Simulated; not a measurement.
# What a zero-field muon signal says of the site in LaF3

Positive muons stop in LaF3. The zero-field polarisation below is simulated for a site relaxed by PBE, from the dipoles of the nearest spin-1/2 nuclei alone.

Zero field, powder, muon with the nuclei of the cluster table alone, static positions. The muon polarisation, P(t) by time:

```csv
time (μs),"muon polarisation, P(t)"
0.0,1.000
0.5,0.463
1.0,0.0521
1.5,0.406
2.0,0.333
2.5,0.0273
3.0,0.214
3.5,0.197
4.0,-0.0354
4.5,0.133
5.0,0.166
5.5,-0.0137
6.0,0.239
6.5,0.370
7.0,0.0402
7.5,0.118
8.0,0.462
8.5,0.296
9.0,0.0587
9.5,0.136
10.0,0.130
10.5,0.0855
11.0,0.173
11.5,0.161
12.0,0.0949
12.5,0.110
13.0,0.0952
13.5,0.111
14.0,0.186
14.5,0.163
15.0,0.130
```

**Question.** Which nuclei are coupled to the muon, and how far away are they?

The cluster is ¹⁹F at 1.03 Å, ¹⁹F at 1.27 Å, ¹⁹F at 2.07 Å and ¹⁹F at 2.10 Å. The muon's nearest atoms: F 1.03 Å, F 1.27 Å, F 2.07 Å, F 2.10 Å. Other geometries may fit nearly as well.

Measured cost of this study's runs, whether or not they are used above (relaxation of atoms and fields at the nuclei, La6HF18, 25 atoms, k-mesh 2×2×2, cutoff 420 eV), all on 2 threads of Arm Neoverse V2, shared host:

| level | charge | runs | wall time |
| --- | --- | --- | --- |
| PBE | +1 | 2 | 71 s to 2 min each |
| PBE, spin-polarised | 0 | 2 | 2.7 to 5.4 min each |

[Logs are printed without paths, hosts, clocks, repeated set-up lines and the standing remarks that a program may print on its own settings, such as how far it seeks lower states.]

[Hosts, paths, dates, database ids (printed as entryN), source tags and the programs' standing remarks are cut or masked in the printed files.]
